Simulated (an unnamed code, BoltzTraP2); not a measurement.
# SnO: band edges, effective masses and transport, part 2 of 4

Aim: where do the bands of SnO have their extrema, how heavy are electrons and holes, and what Seebeck coefficient follows?

unnamed code; DFT PBEsol, scalar-relativistic, plane waves, PAW.

So far, gap on the ground-state mesh (eV): step 2 (a first look on a coarse mesh) 1.59.

### Step 3. Relaxation, k-mesh 8×6×6 (continued)

Electrostatic potential energy in the bc plane at fractional x = 0.000, with atoms of Sn and O within 0.2 Å of it. With pseudopotentials it is smooth inside the atoms' cores, unlike the true potential.

Ten even steps from '_' (-27 eV) to '@' (21 eV), each cell a mean:
```
%%############%%%%########****##
####********####%%%%%%##**..__..
++**==----==**##%%%%%%%%==______
**==++@@@@++==####%%%%%%**..__..
**--##@@@@##==**##%%%%%%%%##**##
**==++%%@@++==**##%%%%%%%%%%%%##
##++------==**####%%%%%%%%%%####
####**++++**####%%%%############
##############%%%%##############
%%%%########%%%%%%##############
```
Columns run along b (5.7 Å; values clipped at the 3rd and 97th percentile), rows up along c (3.9 Å). Atoms in or near the plane, at fractional coordinates: Sn at (0.23, 0.53), O at (0.89, 0.72).

### Step 4. Relaxation, k-mesh 8×6×8

This relaxation starts from the cell in which the run before ended, with a plane-wave basis chosen for that cell.

The input, input.yaml:

```yaml
crystal:
  lattice:
    - [3.3156087322, 0.0, 0.0]
    - [0.0, 5.7050007941, 0.0]
    - [0.0, 0.0, 3.8941644085]
  atoms:
    - { symbol: Sn, position: [0.0, 0.2337881045, 0.5261742709] }
    - { symbol: Sn, position: [0.5, 0.7662118955, 0.0261742709] }
    - { symbol: O, position: [0.0, 0.8853566271, 0.7238267291] }
    - { symbol: O, position: [0.5, 0.1146433729, 0.2238267291] }
kpoints:
  mp_grid: { grid: [8, 6, 8] }
hamiltonian:
  xc: pbesol
scf:
  occupations: { method: gaussian, width: 0.02 }
output:
  forces: true
  stress: true
  eigenvalues: true
  write_density: true
  write_potential: true
  elf: true
  volumetric_format: npy
relax:
  adjacent_minimum: "off"
  f_tol: 0.005
  max_steps: 80
  cell: { stress_tol: 0.05 }
```

Started as:

```bash
$ dft run input.yaml --threads 2 --pin off --max-ram 5120MiB --backend cpu --events-out ev --progress --plain --runs-dir out
```

Numbers of over 12 decimals in the logs are rounded to 6 here.

The program printed:

```text
[...]
Crystal: 4 atoms, lattice volume = 73.660 Å³
Basis set: ecut = 420 eV, 1449 PW (Γ), exchange–correlation on 48×80×54 points (8 copies of the dense FFT grid, shifted against one another)
Bands: 24, of which v1, the nominal top of the filled ones, is band 20 counted from 1 (19 counted from 0)
Symmetry: 4 space group operations
[...]
k-points: 100 of 384 (time reversal used)
[...]
--- Relaxed structure (1 steps of the walk, 1 accepted, 1 SCFs on fresh bases) ---
[...]
cell:  # Å, volume = 73.6603 Å³
    - [3.3156087322, 0.0, 0.0]
    - [0.0, 5.7050007941, 0.0]
    - [0.0, 0.0, 3.8941644085]
  atoms:
    - { symbol: Sn, position: [0.0, 0.2337881045, 0.5261742709] }
    - { symbol: Sn, position: [0.5, 0.7662118955, 0.0261742709] }
    - { symbol: O, position: [0.0, 0.885357, 0.723827] }
    - { symbol: O, position: [0.5, 0.1146433729, 0.223827] }
[key lines of the parts left out:]
SCF converged after 6 iterations
Free energy (F): -13021.043846 eV
Fermi energy:    8.929613 eV
P = ⅓ Tr σ = -0.0048 GPa (-0.048 kbar)
```

The job ended after 13 s (2 threads of Intel Xeon Platinum 8488C (Sapphire Rapids), shared host; peak memory 0.53 GiB; 26 s of CPU time).

Little changed from the start: no atom moved by 0.005 Å and no cell edge by 0.1 %.

This step gave:

| Quantity | Value |
| --- | --- |
| free energy | -13021.0438 eV |
| pressure | -0.004830 GPa |
| energy per atom | -3255.2610 eV |

### Step 5. Tight relaxation

The runs that follow take small differences, which need a base closer to rest than an ordinary relaxation gives.

input.yaml, the sections that differ from step 4:

```yaml
scf:
  occupations: { method: fixed }
output:
  forces: true
  stress: true
  eigenvalues: true
relax:
  adjacent_minimum: "off"
  f_tol: 0.001
  max_steps: 60
  cell: { stress_tol: 0.01 }
# crystal, kpoints, hamiltonian: as in step 4
```

The program printed:

```text
[...]
Crystal: 4 atoms, lattice volume = 73.660 Å³
Basis set: ecut = 420 eV, 1449 PW (Γ), exchange–correlation on 48×80×54 points (8 copies of the dense FFT grid, shifted against one another)
Bands: 24, of which v1, the nominal top of the filled ones, is band 20 counted from 1 (19 counted from 0)
Symmetry: 4 space group operations
[...]
k-points: 100 of 384 (time reversal used)
[...]
cell:  # Å, volume = 73.4878 Å³
    - [3.318052, -4.822810343330057e-19, -2.7333110943623605e-18]
    - [-8.298366623083197e-19, 5.715747, 0]
    - [-3.2102590024129654e-18, 0, 3.874887]
  atoms:
    - { symbol: Sn, position: [1.9490431050086015e-19, 0.233643, 0.527100] }
    - { symbol: Sn, position: [0.5, 0.766357, 0.027100] }
    - { symbol: O, position: [-1.4822043050310937e-19, 0.885013, 0.722901] }
    - { symbol: O, position: [0.5, 0.114987, 0.222901] }
[key lines of the parts left out:]
SCF converged after 6 iterations
Free energy (F): -13021.043865 eV
Fermi energy:    8.341764 eV
P = ⅓ Tr σ = -0.0017 GPa (-0.017 kbar)
```

The job ended after 67 s (2 threads; peak memory 0.55 GiB).

Relaxation path:

| step | energy less that of the first step (eV) | largest force component (eV/Å) | pressure (GPa) | volume (Å³) |
| --- | --- | --- | --- | --- |
| 1 | 0.0000 | 0.0009 | 0.00 | 73.66 |
| 2 | -0.0001 | 0.0016 | 0.01 | 73.64 |
| 3 | -0.0003 | 0.0147 | 0.05 | 73.56 |
| 4 | -0.0004 | 0.0574 | -0.24 | 73.43 |
| 5 | -0.0003 | 0.0013 | 0.00 | 73.56 |
| 6 | -0.0003 | 0.0007 | 0.00 | 73.56 |
| 7* | 0.0000 | 0.0006 | -0.01 | 73.56 |
| 8 | -0.0001 | 0.0001 | 0.00 | 73.51 |
| 9* | 0.0000 | 0.0001 | 0.00 | 73.51 |
| 10 | -0.0001 | 0.0000 | 0.00 | 73.49 |
| 11* | 0.0000 | 0.0001 | 0.00 | 73.49 |

Relaxation steps marked * repeat the geometry before them on a plane-wave basis chosen anew for their cell, so energy and pressure can jump there. Relaxation step 4 was tried and not accepted.

Forces are held to the 4 operations that the run works with; a distortion that breaks them can't arise in this run.

```
conventional cell, symmetrised  before  after  change
                         a (Å)   3.316  3.318  +0.1 %
                         b (Å)   5.705  5.716  +0.2 %
                         c (Å)   3.894  3.875  -0.5 %
              volume (Å³/atom)   18.42  18.37  -0.2 %
```

The relaxed structure:

```cif
data_structure
_symmetry_space_group_name_H-M 'P 1'
_symmetry_Int_Tables_number 1
_cell_length_a 3.3181
_cell_length_b 5.7157
_cell_length_c 3.8749
_cell_angle_alpha 90.000
_cell_angle_beta 90.000
_cell_angle_gamma 90.000
_cell_volume 73.49
loop_
_atom_site_label
_atom_site_type_symbol
_atom_site_fract_x
_atom_site_fract_y
_atom_site_fract_z
_atom_site_occupancy
Sn1 Sn 0.00000 0.23364 0.52710 1
Sn2 Sn 0.50000 0.76636 0.02710 1
O3 O 0.00000 0.88501 0.72290 1
O4 O 0.50000 0.11499 0.22290 1
```

Numbers from this step:

| Property | Result |
| --- | --- |
| free energy | -13021.0439 eV |
| pressure | -0.001696 GPa |
| volume per atom | 18.37 Å³ |
| gap on the ground-state mesh | 1.241 eV |
| direct gap on the ground-state mesh | 1.864 eV |

### Step 6. Band mesh and path

A mesh of 16×10×14 points at fixed density shows where the extrema lie and feeds the interpolation.

The input, input.yaml:

```yaml
crystal:
  lattice:
    - [3.3180515496, 0.0, 0.0]
    - [0.0, 5.7157465697, 0.0]
    - [0.0, 0.0, 3.8748874468]
  atoms:
    - { symbol: Sn, position: [0.0, 0.2336433438, 0.5271000597] }
    - { symbol: Sn, position: [0.5, 0.7663566562, 0.0271000597] }
    - { symbol: O, position: [0.0, 0.8850126293, 0.7229009403] }
    - { symbol: O, position: [0.5, 0.1149873707, 0.2229009403] }
kpoints:
  mp_grid: { grid: [8, 6, 8] }
  band_path:
    path:
      - [[0.0, 0.0, 0.0], [0.5, 0.0, 0.0], [0.5, 0.5, 0.0], [0.0, 0.5, 0.0], [0.0, 0.0, 0.0], [0.0, 0.0, 0.5], [0.5, 0.0, 0.5], [0.5, 0.5, 0.5], [0.0, 0.5, 0.5], [0.0, 0.0, 0.5]]
      - [[0.5, 0.0, 0.0], [0.5, 0.0, 0.5]]
      - [[0.0, 0.5, 0.0], [0.0, 0.5, 0.5]]
      - [[0.5, 0.5, 0.0], [0.5, 0.5, 0.5]]
    npoints: 8
hamiltonian:
  xc: pbesol
scf:
  occupations: { method: gaussian, width: 0.01 }
  n_extra_bands: 10
output:
  eigenvalues: true
  boltztrap: { nscf_kmesh: [16, 10, 14] }
checkpoint:
  read: start.run
  write: ck
  compress: false
  write_wavefunctions: false
  write_every: 100000
```

The program printed:

```text
Warning: checkpoint.read: basis.xc_grid differs: saved 2, current 1 (points along each axis for each point of the dense box; where the key is left out runs that use forces, runs that use the stress, dielectric runs by a finite field, finite-displacement phonons, runs of phonons.displacement_patterns under a GGA or a meta-GGA, phonons by method: dfpt, dielectric runs by the response, runs on support functions, runs on [...]
[...]
Crystal: 4 atoms, lattice volume = 73.488 Å³
Basis set: ecut = 420 eV, 1433 PW (Γ)
Bands: 30, of which v1, the nominal top of the filled ones, is band 20 counted from 1 (19 counted from 0)
Symmetry: 4 space group operations
[...]
k-points: 100 of 384 (time reversal used)
[...]
SCF iter   6: F=-13021.043881 eV  HF=-13021.043881 eV  |F-HF|=0.00e0  |Δ(HF+E_count)|=    0.00e0  Δρ=3.27e-9  dr2=2.97e-15  ethr=1.00e-12  ⟨swp⟩=1.0  Hψ=6422  notcnv=0
SCF 1 converged in 6 iterations: F = -13021.043881 eV  dr2 = 2.97e-15
[...]
NSCF: frozen V_eff on 100 k-points
[...]
SCF converged after 6 iterations
Free energy (F): -13021.043881 eV
[...]
Internal energy: -13021.043881 eV  (E = F + TS)
E sigma→0 (E₀):  -13021.043881 eV
Fermi energy:    8.962166 eV
[...]
--- Band table (eV; the first three rows and the last of 100) ---
  k-point 0: bands = [... 16 lower, 4.5264, 5.6113, 6.0963, 8.3418, 11.5495, 11.6351, 14.6359, 14.6376, ... 6 higher]
  k-point 1: bands = [... 16 lower, 4.6267, 5.5784, 6.3119, 8.1180, 11.4165, 11.6639, 13.9084, 14.6640, ... 6 higher]
  k-point 2: bands = [... 16 lower, 4.8537, 5.4738, 6.6651, 7.5377, 11.0280, 11.7713, 12.9817, 14.6771, ... 6 higher]
  k-point 99: bands = [... 16 lower, 4.4965, 4.4965, 7.8576, 7.8576, 10.7131, 10.7131, 12.5071, 12.5071, ... 6 higher]
```

It took 30 s on 2 threads; peak memory 0.7 GiB.

The electronic bands at the labelled points (eV, zero at the Fermi level of the run; v1 is the highest filled band, c1 the lowest empty one):

| point | v4 | v3 | v2 | v1 | c1 | c2 | c3 | c4 |
| --- | --- | --- | --- | --- | --- | --- | --- | --- |
| Γ | -4.44 | -3.35 | -2.87 | -0.62 | 2.59 | 2.67 | 5.67 | 5.67 |
| halfway | -4.00 | -3.04 | -2.93 | -0.80 | 3.02 | 3.09 | 4.40 | 4.76 |
| X | -3.41 | -3.41 | -1.91 | -1.91 | 1.86 | 1.86 | 5.19 | 5.19 |
| halfway | -3.42 | -3.42 | -1.82 | -1.82 | 1.58 | 1.58 | 5.51 | 5.51 |
| S | -3.42 | -3.42 | -1.73 | -1.73 | 1.34 | 1.34 | 5.80 | 5.80 |
| halfway | -4.42 | -3.09 | -2.15 | -1.77 | 1.86 | 3.46 | 4.65 | 5.03 |
| Y | -4.67 | -3.38 | -2.50 | -2.20 | 2.67 | 3.87 | 4.49 | 4.91 |
| halfway | -4.45 | -3.37 | -2.84 | -1.19 | 2.25 | 3.66 | 4.85 | 5.43 |
| Γ | -4.44 | -3.35 | -2.87 | -0.62 | 2.59 | 2.67 | 5.67 | 5.67 |
| halfway | -4.11 | -3.49 | -2.30 | -1.42 | 2.07 | 2.81 | 4.02 | 5.71 |
| Z | -3.93 | -3.93 | -2.14 | -2.14 | 1.86 | 1.86 | 4.88 | 4.88 |
| halfway | -3.65 | -3.65 | -2.15 | -2.15 | 2.68 | 2.68 | 4.11 | 4.11 |
| U | -4.20 | -4.20 | -1.84 | -1.84 | 1.54 | 1.54 | 3.95 | 3.95 |
| halfway | -4.33 | -4.33 | -1.48 | -1.48 | 1.59 | 1.59 | 3.96 | 3.96 |
| R | -4.47 | -4.47 | -1.10 | -1.10 | 1.75 | 1.75 | 3.54 | 3.54 |
| halfway | -3.35 | -3.35 | -1.61 | -1.61 | 1.65 | 1.65 | 4.42 | 4.42 |
| T | -3.74 | -3.74 | -2.16 | -2.16 | 1.30 | 1.30 | 5.34 | 5.34 |
| halfway | -3.93 | -3.93 | -2.15 | -2.15 | 1.58 | 1.58 | 5.11 | 5.11 |
| Z | -3.93 | -3.93 | -2.14 | -2.14 | 1.86 | 1.86 | 4.88 | 4.88 |
| jump to X | -3.41 | -3.41 | -1.91 | -1.91 | 1.86 | 1.86 | 5.19 | 5.19 |
| halfway | -3.60 | -3.60 | -1.93 | -1.93 | 2.06 | 2.06 | 3.87 | 3.87 |
| U | -4.20 | -4.20 | -1.84 | -1.84 | 1.54 | 1.54 | 3.95 | 3.95 |
| jump to Y | -4.67 | -3.38 | -2.50 | -2.20 | 2.67 | 3.87 | 4.49 | 4.91 |
| halfway | -3.98 | -3.51 | -2.26 | -1.77 | 1.29 | 2.50 | 4.49 | 6.24 |
| T | -3.74 | -3.74 | -2.16 | -2.16 | 1.30 | 1.30 | 5.34 | 5.34 |
| jump to S | -3.42 | -3.42 | -1.73 | -1.73 | 1.34 | 1.34 | 5.80 | 5.80 |

On this path the gap is indirect, 1.24 eV, with the valence top at Γ and the conduction bottom between S and Y. The least direct gap is 1.86 eV.

### Step 7. Locating the extrema

An extremum need not lie on a mesh point. Small steps around each candidate give slope and curvature, and a Newton step moves towards the true extremum.

input.yaml, the sections that differ from step 6:

```yaml
kpoints:
  mp_grid: { grid: [8, 6, 8] }
output:
  eigenvalues: true
  eigenstates:
    kpoints:
      - [0.375, -0.5, 0.0]
      - [0.404025531, -0.5, 0.0]
      - [0.375, -0.45, 0.0]
      - [0.375, -0.5, 0.0338966]
      - [0.39552415, -0.464644661, 0.0]
      - [0.39552415, -0.535355339, 0.0]
      - [0.39552415, -0.5, 0.023968515]
      - [0.39552415, -0.5, -0.023968515]
      [... 30 more points cut here ...]
# crystal, hamiltonian, scf, checkpoint: as in step 6
```

The program printed:

```text
[...]
Crystal: 4 atoms, lattice volume = 73.488 Å³
Basis set: ecut = 420 eV, 1433 PW (Γ)
Bands: 30, of which v1, the nominal top of the filled ones, is band 20 counted from 1 (19 counted from 0)
Symmetry: 4 space group operations
[...]
k-points: 100 of 384 (time reversal used)
[...]
SCF iter   6: F=-13021.043881 eV  HF=-13021.043881 eV  |F-HF|=0.00e0  |Δ(HF+E_count)|=    0.00e0  Δρ=3.27e-9  dr2=2.97e-15  ethr=1.00e-12  ⟨swp⟩=1.0  Hψ=6422  notcnv=0
SCF 1 converged in 6 iterations: F = -13021.043881 eV  dr2 = 2.97e-15
[...]
SCF converged after 6 iterations
Free energy (F): -13021.043881 eV
[...]
Internal energy: -13021.043881 eV  (E = F + TS)
E sigma→0 (E₀):  -13021.043881 eV
Fermi energy:    8.962166 eV
[...]
--- Band table (eV; the first three rows and the last of 100) ---
  k-point 0: bands = [... 16 lower, 4.5264, 5.6113, 6.0963, 8.3418, 11.5495, 11.6351, 14.6359, 14.6376, ... 6 higher]
  k-point 1: bands = [... 16 lower, 4.6267, 5.5784, 6.3119, 8.1180, 11.4165, 11.6639, 13.9084, 14.6640, ... 6 higher]
  k-point 2: bands = [... 16 lower, 4.8537, 5.4738, 6.6651, 7.5377, 11.0280, 11.7713, 12.9817, 14.6771, ... 6 higher]
  k-point 99: bands = [... 16 lower, 4.4965, 4.4965, 7.8576, 7.8576, 10.7131, 10.7131, 12.5071, 12.5071, ... 6 higher]
```

The job ended after 8.5 s (2 threads; peak memory 0.55 GiB).

### Step 8. Search between mesh points

input.yaml, the sections that differ from step 7:

```yaml
output:
  eigenvalues: true
  eigenstates:
    kpoints:
      - [0.388945799, -0.5, 0.0]
      - [0.398620976, -0.5, 0.0]
      - [0.388945799, -0.483333333, 0.0]
      - [0.388945799, -0.5, 0.011298867]
      - [0.395787182, -0.488214887, 0.0]
      - [0.395787182, -0.511785113, 0.0]
      - [0.395787182, -0.5, 0.007989505]
      - [0.395787182, -0.5, -0.007989505]
      [... 30 more points cut here ...]
# crystal, kpoints, hamiltonian, scf, checkpoint: as in step 7
```

The program printed:

```text
[...]
Crystal: 4 atoms, lattice volume = 73.488 Å³
Basis set: ecut = 420 eV, 1433 PW (Γ)
Bands: 30, of which v1, the nominal top of the filled ones, is band 20 counted from 1 (19 counted from 0)
Symmetry: 4 space group operations
[...]
k-points: 100 of 384 (time reversal used)
[...]
--- Band table (eV; the first three rows and the last of 100) ---
  k-point 0: bands = [... 16 lower, 4.5264, 5.6113, 6.0963, 8.3418, 11.5495, 11.6351, 14.6359, 14.6376, ... 6 higher]
  k-point 1: bands = [... 16 lower, 4.6267, 5.5784, 6.3119, 8.1180, 11.4165, 11.6639, 13.9084, 14.6640, ... 6 higher]
  k-point 2: bands = [... 16 lower, 4.8537, 5.4738, 6.6651, 7.5377, 11.0280, 11.7713, 12.9817, 14.6771, ... 6 higher]
  k-point 99: bands = [... 16 lower, 4.4965, 4.4965, 7.8576, 7.8576, 10.7131, 10.7131, 12.5071, 12.5071, ... 6 higher]
[key lines of the parts left out:]
SCF converged after 6 iterations
Free energy (F): -13021.043881 eV
Fermi energy:    8.962166 eV
```

The job ended after 8.5 s (2 threads; peak memory 0.55 GiB).

### Step 9. Curvature at the band edges

Central differences along 13 directions give the curvature at each extremum. Two step lengths are used, which the caption names.

input.yaml, the sections that differ from step 8:

```yaml
output:
  eigenvalues: true
  eigenstates:
    kpoints:
      - [0.388698816, -0.5, 0.0]
      - [0.39292349, -0.5, 0.0]
      - [0.388698816, -0.492722485, 0.0]
      - [0.388698816, -0.5, 0.00493366]
      - [0.391686112, -0.49485402, 0.0]
      - [0.391686112, -0.50514598, 0.0]
      - [0.391686112, -0.5, 0.003488624]
      - [0.391686112, -0.5, -0.003488624]
      [... 204 more points cut here ...]
# crystal, kpoints, hamiltonian, scf, checkpoint: as in step 8
```

The program printed:

```text
[...]
Crystal: 4 atoms, lattice volume = 73.488 Å³
Basis set: ecut = 420 eV, 1433 PW (Γ)
Bands: 30, of which v1, the nominal top of the filled ones, is band 20 counted from 1 (19 counted from 0)
Symmetry: 4 space group operations
[...]
k-points: 100 of 384 (time reversal used)
[...]
SCF iter   6: F=-13021.043881 eV  HF=-13021.043881 eV  |F-HF|=0.00e0  |Δ(HF+E_count)|=    0.00e0  Δρ=3.27e-9  dr2=2.97e-15  ethr=1.00e-12  ⟨swp⟩=1.0  Hψ=6422  notcnv=0
SCF 1 converged in 6 iterations: F = -13021.043881 eV  dr2 = 2.97e-15
[...]
SCF converged after 6 iterations
Free energy (F): -13021.043881 eV
[...]
Internal energy: -13021.043881 eV  (E = F + TS)
E sigma→0 (E₀):  -13021.043881 eV
Fermi energy:    8.962166 eV
[...]
--- Band table (eV; the first three rows and the last of 100) ---
  k-point 0: bands = [... 16 lower, 4.5264, 5.6113, 6.0963, 8.3418, 11.5495, 11.6351, 14.6359, 14.6376, ... 6 higher]
  k-point 1: bands = [... 16 lower, 4.6267, 5.5784, 6.3119, 8.1180, 11.4165, 11.6639, 13.9084, 14.6640, ... 6 higher]
  k-point 2: bands = [... 16 lower, 4.8537, 5.4738, 6.6651, 7.5377, 11.0280, 11.7713, 12.9817, 14.6771, ... 6 higher]
  k-point 99: bands = [... 16 lower, 4.4965, 4.4965, 7.8576, 7.8576, 10.7131, 10.7131, 12.5071, 12.5071, ... 6 higher]
```

Run time: 18 s. Hardware: 2 threads; peak memory 0.55 GiB; 35 s of CPU time.

Numbers from this step:

```
gap                             : 1.225 eV
least direct gap at the extrema : 1.857 eV
```

Principal masses from central differences at 0.008 and 0.03 1/Å; none where several bands meet, where no mass tensor could be fitted or where the gap at the point is too small for a parabola. Band extrema:

```csv
band,point,k1,k2,k3,valleys in the zone,degeneracy,E - E_VBM (eV),direct gap there (eV),m1 (m_e),m2 (m_e),m3 (m_e),DOS mass of one valley (m_e),conductivity mass (m_e),non-parabolicity (1/eV)
conduction,"(0.39,-0.5,0)",0.3887,-0.5,0,2,1,1.225,1.857,0.165,0.455,0.669,0.369,0.308,-
conduction,"(0,-0.5,0.36)",0,-0.5,0.3607,2,1,1.456,2.556,0.29,0.577,0.851,0.522,0.472,-
valence,Γ,0,0,0,1,1,0,3.208,-,-,-,-,-,-
valence,R,-0.5,-0.5,-0.5,1,2,-0.4842,2.856,-,-,-,-,-,-
```

Cartesian directions of the cell. Directional masses, by row:

```
      band          point  branch from the edge  offset from the edge (eV)  m along 100 (m_e)  m along 010 (m_e)  m along 001 (m_e)  m along 110 (m_e)  m along 101 (m_e)  m along 011 (m_e)  m along 111 (m_e)
conduction  (0.39,-0.5,0)                     1                          0              0.165              0.455               0.67              0.242              0.265              0.542              0.308
conduction  (0,-0.5,0.36)                     1                          0              0.577              0.855               0.29              0.687              0.386              0.431              0.472
   valence              Γ                     1                          0               7.99              0.474              0.529              0.921               1.26              0.513              0.825
   valence              R                     1                          0                1.3              0.568               3.54              0.825               2.14               1.64               1.57
   valence              R                     2                          0                1.3              0.568               3.54              0.825               1.64              0.748              0.864
```

The refined gap is 1.225 eV, 16 meV under the value on the ground-state mesh, which misses an extremum.

(Continued in part 3 of 4.)

[Launcher and loader lines and one remark on files are left out of these logs.]

[Logs are printed without paths, hosts, clocks, repeated set-up lines and the standing remarks that a program may print on its own settings, such as how far it seeks lower states.]

[Hosts, paths, dates, database ids (printed as entryN), source tags and the programs' standing remarks are cut or masked in the printed files.]
